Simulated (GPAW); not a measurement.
NbInO4 (P2/c), treated twice.

Symmetry: P2/c, No. 13, monoclinic system. Conventional cell: a = 4.835 Å, b = 5.771 Å, c = 5.144 Å, α = 90.00°, β = 91.13°, γ = 90.00°. Nb has 6 O at 1.88 to 2.15 Å nearest. Nearest to In lie 6 O at 2.10 to 2.23 Å. Nearest to O lie 1 Nb at 1.88 Å and 2 In at 2.15 to 2.23 Å. Nearest to O lie 2 Nb at 1.98 to 2.15 Å and 1 In at 2.10 Å. Farther neighbours and most contacts between anions are not listed.

```xyz
12
Lattice="4.8355 0.0000 0.0000 0.0000 5.7709 0.0000 -0.1014 0.0000 5.1430" Properties=species:S:1:pos:R:3 pbc="T T T"
Nb   -0.0254    1.0266    1.2857
Nb   -0.0761    4.7443    3.8572
In    2.3924    3.9386    1.2857
In    2.3417    1.8323    3.8572
O     1.1658    3.5664    4.6338
O     3.5175    3.5664    3.0807
O     3.5682    2.2045    0.5092
O     1.2166    2.2045    2.0623
O     1.0049    5.1823    2.2526
O     3.7799    5.1823    0.3189
O     3.7292    0.5886    2.8904
O     0.9541    0.5886    4.8241
```

The cell and positions come from the Crystallography Open Database and are kept as given unless a step says otherwise.

The first (GPAW, G0W0 on LDA, PAW, 4×2×4 mesh, 115 bands, screening to 50 eV, Godby-Needs plasmon pole) moved the gap on the mesh from 3.24 eV to 5.31 eV.

What gap does the second give (GPAW, G0W0 on LDA, PAW, 4×2×4 mesh, 115 bands, screening to 50 eV, full frequency, Hilbert transform)?

5.25 eV, that is −0.05 eV from the first. These two treatments agree here; that need not hold for other pole counts or grids.

These stock PAW sets were not made for GW.

The 4×2×4 mesh is coarse for this cell, which bears on the long-range parts of exchange and screening.

Wall times in the study that this comes from, which may hold more runs than are used here (GPAW, LDA, NbInO4, 12 atoms, k-mesh 4×2×4, cutoff 600 eV), all on 4 MPI ranks of Arm Neoverse V1, shared host:

| run | bands | screening cutoff | frequencies | wall time |
| --- | --- | --- | --- | --- |
| states at fixed density | 125 | – | – | 2.1 min |
| G0W0 | 115 | 50 eV | plasmon pole | 4.3 min |
| G0W0 | 115 | 50 eV | full frequency | 6 min |

Each time is that of one step. Some steps read the files of earlier runs, which need not all be listed here.

[Paths, hosts, dates, memory and timing lines, banners, echoed tables and standing remarks are left out of the program output.]

[Logs are printed without paths, hosts, clocks, repeated set-up lines and the standing remarks that a program may print on its own settings, such as how far it seeks lower states.]

[Runs of the session that timed out or met a known fault of the program may be left out.]

[Hosts, paths, dates, database ids (printed as entryN), source tags and the programs' standing remarks are cut or masked in the printed files.]
